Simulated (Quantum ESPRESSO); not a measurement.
### Fixed-spin-moment curve of MnAu

Symmetry: Pm-3m, No. 221, cubic system. Conventional cell: a = 3.208 Å, b = 3.208 Å, c = 3.208 Å, α = 90.00°, β = 90.00°, γ = 90.00°. Nearest to Mn lie 8 Au at 2.78 Å. Nearest to Au lie 8 Mn at 2.78 Å. Farther neighbours are not listed.

```yaml
method: PBE; plane waves with GBRV 1.5 PBE potentials, no spin-orbit coupling (and 1 further level or step)
program: Quantum ESPRESSO 7.5
settings_of_one_run: GBRV 1.5 PBE, potential files Au: au_pbe_v1.uspp.F.UPF, Mn: mn_pbe_v1.5.uspp.F.UPF, cutoff 544.23 eV, 8×8×8 k-mesh, 22 bands, fermi-dirac occupations, smearing width 0.136 eV, collinear spin, SCF threshold 4.00e-9, starting moments 3.5 0 μB
cost: 10 runs, 2.2 min in all on 2 MPI ranks of Arm Neoverse V2, shared host (the runs of this entry)
notes: The run is spin-polarised, with a total moment of 4.08 μB a cell (absolute 4.24). The cell holds one seeded atom, so opposed orders, which may lie lower, cannot form in it.
moment_of_the_free_run: 4.08 μB a cell
energy_at_zero_total_moment: 1511 meV a cell over the lowest
delta_e_delta_m2_from_the_lowest_point_to_4p82_and_to_3p44_mu_b: 440 and 431 meV/μB²
```

At zero total moment the site moments vanish, so the 1511 meV a cell is the energy of forming them. The points show one minimum alone.

[Logs and program files are shortened in this print: banners, set-up blocks, solver, clock and traceback lines can be left out without a mark of their own.]

[Logs are printed without paths, hosts, clocks, repeated set-up lines and the standing remarks that a program may print on its own settings, such as how far it seeks lower states.]

[Hosts, paths, dates, database ids (printed as entryN), source tags and the programs' standing remarks are cut or masked in the printed files.]

[Where a cell is said to come from a database of computed structures, the database is the Materials Project.]
